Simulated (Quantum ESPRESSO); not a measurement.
# PbSe (Clausthalite): functionals and potentials for phonons, part 4 of 6

How much do the vibrations of PbSe (Clausthalite) move from one level of theory to another?

Quantum ESPRESSO 7.5; DFT LDA, scalar-relativistic, plane waves, PseudoDojo norm-conserving pseudopotentials.

So far. Step 10 (Zone-centre response, PBE, PseudoDojo NC): The acoustic modes at Γ come out as far as 2.5 cm⁻¹ from zero, where they should vanish, a small numerical error; the Born charges miss their sum rule by 0.0039 e, which is good. Step 11 (Modes with the sum rule, PBE, PseudoDojo NC): With PBE and PseudoDojo NC the highest optical mode lies at 34 cm⁻¹, -26.1 % from the first level, in a cell 9.0 % larger.

### Step 16. Hessian of the dispersion term, PBE+D3(BJ), GBRV ultrasoft

Level of this step: DFT PBE+D3(BJ), scalar-relativistic, plane waves, GBRV ultrasoft pseudopotentials (Quantum ESPRESSO).

The dispersion term is no part of the electronic response, so its second derivatives are made apart and read by ph.x.

Contents of d3hess.in:

```
&INPUT
  prefix = 'x'
  outdir = './tmp'
  step   = 0.001
/
```

Command:

```
$ d3hess.x -in d3hess.in > d3hess.out
```

What it wrote:

```text
[banner, memory and clock lines left out]
Program d3hess v.7.5

     ./tmp/x.save/

     IMPORTANT: XC functional enforced from input :
     Exchange-correlation= PBE
                           (   1   4   3   4   0   0   0)
     Any further DFT definition will be discarded
     Please, verify this is what you really want

     G-vector sticks info

     Check: negative core charge=   -0.000003

     negative rho (up, down):  1.510E-02 0.000E+00

     Differentiation step:           0.001000000000
     DFT-D3 version:    4
     DFT-D3 threebody: F
     Using a general (and memory consuming) algorithm for any q

 |G(force)| =   1.1265491849850394E-002  supercell gradient
 |G(force)| =   5.7602086742468566E-008  supercell gradient for atoms in the unit cell
 |G(force)| =   5.7602086742468566E-008  unit cell gradient

     Number of images for CN:    6   6   6

     Number of images for VdW:   15  15  15

     DFT-D3 dispersion forces in the unit cell:
     atom    1 type  1   force =     0.00000002   -0.00000002   -0.00000002
     atom    2 type  2   force =    -0.00000002    0.00000002    0.00000002

     Number of cells replicated along each semiaxis:   15  15  15

     Number of cells used for Hessian allocations:   15  15  15
     Number of cells in the supercell (Hessian):     29791
     Number of atoms in the supercell (Hessian):     59582
     Hessian allocation dimensions:   1072476

     Three body terms in DFT-D3 disabled for Hessian calculation
     Displacement step:    1   1  -1

 |G(force)| =   1.2081083916041903E-002  supercell gradient
 |G(force)| =   9.7580089444710756E-008  supercell gradient for atoms in the unit cell
 |G(force)| =   9.7580089444710756E-008  unit cell gradient
     Displacement step:    1   1   1

 |G(force)| =   1.2081100668769974E-002  supercell gradient
 |G(force)| =   1.3596931365039911E-007  supercell gradient for atoms in the unit cell
 |G(force)| =   1.3596931365039911E-007  unit cell gradient
 |H(unit cell)| =   1.9514867876237737E-007
     Displacement step:    1   2  -1

 |G(force)| =   1.2081100668769367E-002  supercell gradient
 |G(force)| =   1.3596931364997186E-007  supercell gradient for atoms in the unit cell
 |G(force)| =   1.3596931364997186E-007  unit cell gradient
     Displacement step:    1   2   1

 |G(force)| =   1.2081083916041869E-002  supercell gradient
 |G(force)| =   9.7580089444296584E-008  supercell gradient for atoms in the unit cell
 |G(force)| =   9.7580089444296584E-008  unit cell gradient
 |H(unit cell)| =   1.9514867876240461E-007
     Displacement step:    1   3  -1

 |G(force)| =   1.2081100668769626E-002  supercell gradient
 |G(force)| =   1.3596931365029437E-007  supercell gradient for atoms in the unit cell
 |G(force)| =   1.3596931365029437E-007  unit cell gradient
     Displacement step:    1   3   1

 |G(force)| =   1.2081083916041834E-002  supercell gradient
 |G(force)| =   9.7580089444118521E-008  supercell gradient for atoms in the unit cell
 |G(force)| =   9.7580089444118521E-008  unit cell gradient
 |H(unit cell)| =   1.9514867876205677E-007
     Displacement step:    2   1  -1

 |G(force)| =   1.1265825782654998E-002  supercell gradient
 |G(force)| =   2.2731509789621168E-007  supercell gradient for atoms in the unit cell
 |G(force)| =   2.2731509789621168E-007  unit cell gradient
     Displacement step:    2   1   1

 |G(force)| =   1.1265577961770138E-002  supercell gradient
 |G(force)| =   1.5052441119076308E-007  supercell gradient for atoms in the unit cell
 |G(force)| =   1.5052441119076308E-007  unit cell gradient
 |H(unit cell)| =   3.3943878475453654E-007
     Displacement step:    2   2  -1

 |G(force)| =   1.1265577961769796E-002  supercell gradient
 |G(force)| =   1.5052441119647738E-007  supercell gradient for atoms in the unit cell
 |G(force)| =   1.5052441119647738E-007  unit cell gradient
     Displacement step:    2   2   1

 |G(force)| =   1.1265825782654768E-002  supercell gradient
 |G(force)| =   2.2731509789095230E-007  supercell gradient for atoms in the unit cell
 |G(force)| =   2.2731509789095230E-007  unit cell gradient
 |H(unit cell)| =   3.3943878476563939E-007
     Displacement step:    2   3  -1

 |G(force)| =   1.1265577961769873E-002  supercell gradient
 |G(force)| =   1.5052441119395251E-007  supercell gradient for atoms in the unit cell
 |G(force)| =   1.5052441119395251E-007  unit cell gradient
     Displacement step:    2   3   1

 |G(force)| =   1.1265825782654936E-002  supercell gradient
 |G(force)| =   2.2731509789704596E-007  supercell gradient for atoms in the unit cell
 |G(force)| =   2.2731509789704596E-007  unit cell gradient
 |H(unit cell)| =   3.3943878476216571E-007

     Writing Hessian on file: ./tmp/x.hess
```

Elapsed: 1.5 s, on 1 thread of Arm Neoverse V2, shared host.

### Step 17. Zone-centre response, PBE+D3(BJ), GBRV ultrasoft

It starts from a fresh copy of the ground state of step 15.

Contents of ph.in:

```
phonons
&INPUTPH
  prefix = 'x'
  outdir = './tmp'
  fildyn = 'g.dyn'
  tr2_ph = 1.0d-18
  epsil  = .true.
/
0.000000000000 0.000000000000 0.000000000000
```

Command:

```
$ OMP_NUM_THREADS=1 mpirun -n 4 ph.x -nk 4 -in ph.in > ph.out
```

What it wrote:

```text
[banners, grids, parts of the stress and lines that vanish by symmetry left out]
[banner, memory and clock lines left out]
Program PHONON v.7.5

[...]
Exchange-correlation= PBE
                           (   1   4   3   4   0   0   0)
[...]
kinetic-energy cut-off    =      40.0000  Ry
     charge density cut-off    =     240.0000  Ry
     convergence threshold     =      1.0E-18
[...]
Exchange-correlation= PBE
                           (   1   4   3   4   0   0   0)
[...]
q = (   0.0000000   0.0000000   0.0000000 )
     49 Sym.Ops. (with q -> -q+G )
     G cutoff =  407.6514  (  24309 G-vectors)     FFT grid: ( 45, 45, 45)
     G cutoff =  271.7676  (  13323 G-vectors)  smooth grid: ( 36, 36, 36)
     number of k points=    72
[...]
Mode symmetry, O_h (m-3m)  point group:
[...]
Dielectric constant
[...]
End of electric fields calculation
          Dielectric constant in cartesian axis
[...]
Ey  (        0.00000        4.67360       -0.00000 )
      Ez  (        0.00000       -0.00000        4.67360 )
           atom    2  Se    Mean Z*:       -4.67358
      Ex  (       -4.67358       -0.00000       -0.00000 )
      Ey  (       -0.00000       -4.67358        0.00000 )
      Ez  (       -0.00000        0.00000       -4.67358 )
          Effective charges Sum: Mean:        0.00001
[...]
Effective charges (d Force / dE) in cartesian axis with asr applied:
           atom    1  Pb    Mean Z*:        4.67359
[...]
atom    2  Se    Mean Z*:       -4.67359
[...]
q = (    0.000000000   0.000000000   0.000000000 )
[...]
freq (    1) =      -0.019926 [THz] =      -0.664661 [cm-1]
     freq (    2) =      -0.019926 [THz] =      -0.664661 [cm-1]
     freq (    3) =      -0.019926 [THz] =      -0.664661 [cm-1]
     freq (    4) =       1.580642 [THz] =      52.724552 [cm-1]
     freq (    5) =       1.580642 [THz] =      52.724552 [cm-1]
     freq (    6) =       1.580642 [THz] =      52.724552 [cm-1]
[...]
Mode symmetry, O_h (m-3m)  point group:
     freq (   1-   3) =         -0.7  [cm-1]   --> T_1u G_15  G_4- I
     freq (   4-   6) =         52.7  [cm-1]   --> T_1u G_15  G_4- I
```

Elapsed: 3.8 min, on 4 MPI ranks.

Numbers from this step:

```yaml
miss_of_the_charge_sum_rule: 2.00e-5 e
largest_acoustic_frequency_at_the_zone_centre_before_the_sum_rule: -0.66 cm⁻¹
highest_optical_zone_centre_mode_no_lo_to_term: 52.72 cm⁻¹
lowest_optical_zone_centre_mode: 52.72 cm⁻¹
mean_high_frequency_dielectric_constant: 23.92
largest_born_charge_in_size_third_of_the_trace: 4.674 e
```

Born charge (rows field, columns displacement), before the sum rule (e), principal values of the symmetric part by kind of site:

| atom | atoms with these values | low | middle | high | mean |
| --- | --- | --- | --- | --- | --- |
| Pb1 | 1 | 4.67 | 4.67 | 4.67 | 4.67 |
| Se2 | 1 | -4.67 | -4.67 | -4.67 | -4.67 |

In full for Pb1:

```
4.67 0.00 0.00
0.00 4.67 0.00
0.00 0.00 4.67
```

The acoustic modes at Γ come out as far as 0.7 cm⁻¹ from zero, where they should vanish, a small numerical error; the Born charges miss their sum rule by 2.0e-5 e, which is good.

### Step 18. Zone-centre analysis, PBE+D3(BJ), GBRV ultrasoft

Contents of dynmat.in:

```
&INPUT
  fildyn = 'g.dyn'
  asr    = 'simple'
  fileig = 'dynmat.eig'
  lperm  = .true.
/
```

Command:

```
$ dynmat.x -in dynmat.in > dynmat.out
```

What it wrote:

```text
[banners, grids, parts of the stress and lines that vanish by symmetry left out]
[banner, memory and clock lines left out]
Program DYNMAT v.7.5

     Reading Dynamical Matrix from file g.dyn
     ...Force constants read
     ...epsilon and Z* read
     A direction for q was not specified:TO-LO splitting will be absent

     Polarizability (A^3 units)
     multiply by 0.115730 for Clausius-Mossotti correction
       104.953426    0.000000    0.000000
         0.000000  104.953426   -0.000000
[...]
IR activities are in (D/A)^2/amu units

# mode   [cm-1]    [THz]      IR
    1     -0.00   -0.0000    0.0000
    2     -0.00   -0.0000    0.0000
    3      0.00    0.0000    0.0000
    4     52.74    1.5812    8.8133
    5     52.74    1.5812    8.8133
    6     52.74    1.5812    8.8133

Electronic dielectric permittivity tensor (relative, adimensional)
[...]
... with zone-center polar mode contributions
[...]
0.000000  141.363321    0.000000
         0.000000    0.000000  141.363321
```

Run time: 0.47 s. Hardware: 1 thread.

Read from the output:

| Item | Value |
| --- | --- |
| highest optical zone-centre mode (no LO-TO term) | 52.74 cm⁻¹ |
| lowest optical zone-centre mode | 52.74 cm⁻¹ |
| mean static dielectric constant | 141.4 |

Unit eigenvectors of the mass-weighted matrix after the sum rule; no LO-TO term. The modes at Γ (shares of kinetic energy by element, %):

| mode | frequency (cm⁻¹) | symmetry | Pb % | Se % |
| --- | --- | --- | --- | --- |
| 1 | 0.0 | acoustic | 72 | 28 |
| 2 | 0.0 | acoustic | 72 | 28 |
| 3 | 0.0 | acoustic | 72 | 28 |
| 4 | 52.7 | T1u | 28 | 72 |
| 5 | 52.7 | T1u | 28 | 72 |
| 6 | 52.7 | T1u | 28 | 72 |

With PBE+D3(BJ) and GBRV ultrasoft the highest optical mode lies at 53 cm⁻¹, +13.3 % from the first level, in a cell 4.4 % larger.

### Step 19. Check by a frozen phonon, PBE+D3(BJ), GBRV ultrasoft

The atoms are moved along one mode, by 0.015 Å at most in any Cartesian component, and the restoring forces give its frequency without the response code: a check of the response kernel of this functional.

Contents of frozen.in:

```
&CONTROL
  calculation = 'scf'
  prefix      = 'x'
  outdir      = './tmp'
  pseudo_dir  = './pseudo'
  tprnfor     = .true.
/
&SYSTEM
  ibrav           = 0
  nat             = 2
  ntyp            = 2
  ecutwfc         = 40.0
  ecutrho         = 240.0
  occupations     = 'fixed'
  nbnd            = 12
  vdw_corr        = 'grimme-d3'
  dftd3_version   = 4
  dftd3_threebody = .false.
/
&ELECTRONS
  conv_thr         = 1.0d-11
  mixing_beta      = 0.7
  electron_maxstep = 100
/
ATOMIC_SPECIES
 Pb    207.2000  Pb.upf
 Se     78.9710  Se.upf
CELL_PARAMETERS angstrom
    -3.064113387    0.000000000    3.064113387
     0.000000000    3.064113387    3.064113387
    -3.064113387    3.064113387    0.000000000
ATOMIC_POSITIONS crystal
 Pb     0.000932877  -0.000932877   0.000932877
 Se     0.497552310   0.502447690   0.497552310
K_POINTS automatic
 12 12 12 0 0 0
```

Command:

```
$ OMP_NUM_THREADS=1 mpirun -n 4 pw.x -nk 4 -in frozen.in > frozen.out
```

What it wrote:

```text
[banners, grids, parts of the stress and lines that vanish by symmetry left out]
[banner, memory and clock lines left out]
Program PWSCF v.7.5

[...]
kinetic-energy cutoff     =      40.0000  Ry
     charge density cutoff     =     240.0000  Ry
     scf convergence threshold =      1.0E-11
[...]
Exchange-correlation= SLA  PW   PBE  PBE
                           (   1   4   3   4   0   0   0)
[...]
8 Sym. Ops. (no inversion) found
[...]
number of k points=   163
[...]
c_bands:  1 eigenvalues not converged
[...]
End of self-consistent calculation
[...]
highest occupied, lowest unoccupied level (ev):     8.1341    8.4451
!    total energy              =    -207.89539292 Ry
[...]
convergence has been achieved in  11 iterations
[...]
atom    1 type  1   force =     0.00047657    0.00000000   -0.00000000
     atom    2 type  2   force =    -0.00047657   -0.00000000    0.00000000
     Total force =     0.000674     Total SCF correction =     0.000000

     XML data file, charge density, pseudopotentials, collected wavefunctions
```

Elapsed: 21 s, on 4 MPI ranks; 82 s of CPU time.

Numbers from this step:

```
gap on the k-mesh              : 0.3110 eV
frequency from the forces      : 53 cm⁻¹
frequency from linear response : 52.7 cm⁻¹
```

The forces give 53.0 cm⁻¹ against 52.7 cm⁻¹ from linear response after the sum rule.

### Step 20. Relaxation, Wu-Cohen GGA, GBRV ultrasoft

The potential files stay those of the level before; they were made for another functional, which input_dft overrides.

This step: DFT Wu-Cohen GGA, scalar-relativistic, plane waves, GBRV ultrasoft pseudopotentials (Quantum ESPRESSO 7.5).

Contents of relax.in:

```
&CONTROL
  calculation   = 'vc-relax'
  prefix        = 'x'
  outdir        = './tmp'
  pseudo_dir    = './pseudo'
  tprnfor       = .true.
  tstress       = .true.
  forc_conv_thr = 2.0d-05
  etot_conv_thr = 1.0d-07
  nstep         = 40
/
&SYSTEM
  ibrav       = 0
  nat         = 2
  ntyp        = 2
  ecutwfc     = 48
  ecutrho     = 288.0
  input_dft   = 'wc'
  occupations = 'smearing'
  smearing    = 'gaussian'
  degauss     = 0.002
/
&ELECTRONS
  conv_thr         = 1.0d-11
  mixing_beta      = 0.7
  electron_maxstep = 100
/
&IONS
/
&CELL
  press_conv_thr = 0.2
/
ATOMIC_SPECIES
 Pb    207.2000  Pb.upf
 Se     78.9710  Se.upf
CELL_PARAMETERS angstrom
    -3.020580898    0.000000000    3.020580898
     0.000000000    3.020580898    3.020580898
    -3.020580898    3.020580898    0.000000000
ATOMIC_POSITIONS crystal
 Pb     0.000000000   0.000000000   0.000000000
 Se     0.500000000   0.500000000   0.500000000
K_POINTS automatic
 10 10 10 0 0 0
```

Command:

```
$ OMP_NUM_THREADS=1 mpirun -n 4 pw.x -nk 4 -in relax.in > relax.out
```

What it wrote:

```text
[banners, grids, parts of the stress and lines that vanish by symmetry left out]
[banner, memory and clock lines left out]
Program PWSCF v.7.5

[...]
Exchange-correlation= WC
                           (   1   4  11   4   0   0   0)
[...]
kinetic-energy cutoff     =      48.0000  Ry
     charge density cutoff     =     288.0000  Ry
     scf convergence threshold =      1.0E-11
[...]
energy convergence thresh.=      1.0E-07
     force convergence thresh. =      2.0E-05
     press convergence thresh. =      2.0E-01
     Exchange-correlation= WC
                           (   1   4  11   4   0   0   0)
[...]
48 Sym. Ops., with inversion, found
[...]
number of k points=    47  Gaussian smearing, width (Ry)=  0.0020
[...]
End of self-consistent calculation
[...]
the Fermi energy is     8.7034 ev
[...]
kinetic-energy cutoff     =      48.0000  Ry
     charge density cutoff     =     288.0000  Ry
     scf convergence threshold =      1.0E-13
[...]
press convergence thresh. =      2.0E-01
     Exchange-correlation= WC
                           (   1   4  11   4   0   0   0)
[...]
48 Sym. Ops., with inversion, found
[...]
number of k points=    47  Gaussian smearing, width (Ry)=  0.0020
[...]
End of self-consistent calculation
[...]
the Fermi energy is     8.2591 ev
!    total energy              =    -207.52310230 Ry
[...]
convergence has been achieved in  10 iterations
[...]
atom    1 type  1   force =    -0.00000000   -0.00000000    0.00000000
     atom    2 type  2   force =     0.00000000    0.00000000   -0.00000000
     Total force =     0.000000     Total SCF correction =     0.000000
[...]
total   stress  (Ry/bohr**3)                   (kbar)     P=        0.06
[...]
XML data file, charge density, pseudopotentials, collected wavefunctions
```

Run time: 38 s. Hardware: 4 MPI ranks; 2.5 min of CPU time.

Relaxation path:

| step | energy less that of the first step (eV) | largest force (eV/Å) | pressure (GPa) | volume (Å³) |
| --- | --- | --- | --- | --- |
| 1 | 0.0000 | 0.0000 | 1.71 | 55.12 |
| 2 | -0.0044 | 0.0000 | 1.19 | 55.60 |
| 3 | -0.0074 | 0.0000 | 0.62 | 56.14 |
| 4 | -0.0086 | 0.0000 | 0.02 | 56.74 |
| 5 | -0.0086 | 0.0000 | 0.00 | 56.76 |
| 6 | -0.0091 | 0.0000 | 0.01 | 56.76 |

| conventional cell, symmetrised | before | after | change |
| --- | --- | --- | --- |
| a (Å) | 6.041 | 6.101 | +1.0 % |
| b (Å) | 6.041 | 6.101 | +1.0 % |
| c (Å) | 6.041 | 6.101 | +1.0 % |
| volume (Å³/atom) | 27.56 | 28.38 | +3.0 % |

Final coordinates:

```
Pb Se
1.0
    -3.05030    0.00000    3.05030
     0.00000    3.05030    3.05030
    -3.05030    3.05030    0.00000
Pb Se
1 1
Direct
  0.00000 0.00000 0.00000
  0.50000 0.50000 0.50000
```

Read from the output:

| Property | Result |
| --- | --- |
| volume per atom | 28.38 Å³ |
| pressure | 0.006000 GPa |
| gap on the k-mesh | 0.1567 eV |

The volume changes by +3.0 % from the cell with which this run began.

### Step 21. Ground state, Wu-Cohen GGA, GBRV ultrasoft

Contents of scf.in:

```
&CONTROL
  calculation = 'scf'
  prefix      = 'x'
  outdir      = './tmp'
  pseudo_dir  = './pseudo'
  tprnfor     = .true.
  tstress     = .true.
/
&SYSTEM
  ibrav       = 0
  nat         = 2
  ntyp        = 2
  ecutwfc     = 40.0
  ecutrho     = 240.0
  input_dft   = 'wc'
  occupations = 'smearing'
  smearing    = 'gaussian'
  degauss     = 0.002
/
&ELECTRONS
  conv_thr         = 1.0d-12
  mixing_beta      = 0.7
  electron_maxstep = 100
/
ATOMIC_SPECIES
 Pb    207.2000  Pb.upf
 Se     78.9710  Se.upf
CELL_PARAMETERS angstrom
    -3.050301638    0.000000000    3.050301638
     0.000000000    3.050301638    3.050301638
    -3.050301638    3.050301638    0.000000000
ATOMIC_POSITIONS crystal
 Pb     0.000000000   0.000000000   0.000000000
 Se     0.500000000   0.500000000   0.500000000
K_POINTS automatic
 12 12 12 0 0 0
```

Command:

```
$ OMP_NUM_THREADS=1 mpirun -n 4 pw.x -nk 4 -in scf.in > scf.out
```

What it wrote:

```text
[banners, grids, parts of the stress and lines that vanish by symmetry left out]
[banner, memory and clock lines left out]
Program PWSCF v.7.5

[...]
Exchange-correlation= WC
                           (   1   4  11   4   0   0   0)
[...]
kinetic-energy cutoff     =      40.0000  Ry
     charge density cutoff     =     240.0000  Ry
     scf convergence threshold =      1.0E-12
[...]
Exchange-correlation= WC
                           (   1   4  11   4   0   0   0)
[...]
48 Sym. Ops., with inversion, found
[...]
number of k points=    72  Gaussian smearing, width (Ry)=  0.0020
[...]
End of self-consistent calculation
[...]
the Fermi energy is     8.2594 ev
!    total energy              =    -207.52269846 Ry
[...]
convergence has been achieved in  12 iterations
[...]
atom    1 type  1   force =    -0.00000000   -0.00000000   -0.00000000
     atom    2 type  2   force =     0.00000000    0.00000000   -0.00000000
     Total force =     0.000000     Total SCF correction =     0.000000
[...]
total   stress  (Ry/bohr**3)                   (kbar)     P=        0.22
[...]
XML data file, charge density, pseudopotentials, collected wavefunctions
```

The job ended after 11 s (4 MPI ranks).

Read from the output:

```yaml
pressure: 0.02200 GPa
gap_on_the_k_mesh: 0.1566 eV
```

(Continued in part 5 of 6.)

[Host names and launcher messages were left out of these logs when they were recorded.]

[Logs are printed without paths, hosts, clocks, repeated set-up lines and the standing remarks that a program may print on its own settings, such as how far it seeks lower states.]

[Hosts, paths, dates, database ids (printed as entryN), source tags and the programs' standing remarks are cut or masked in the printed files.]
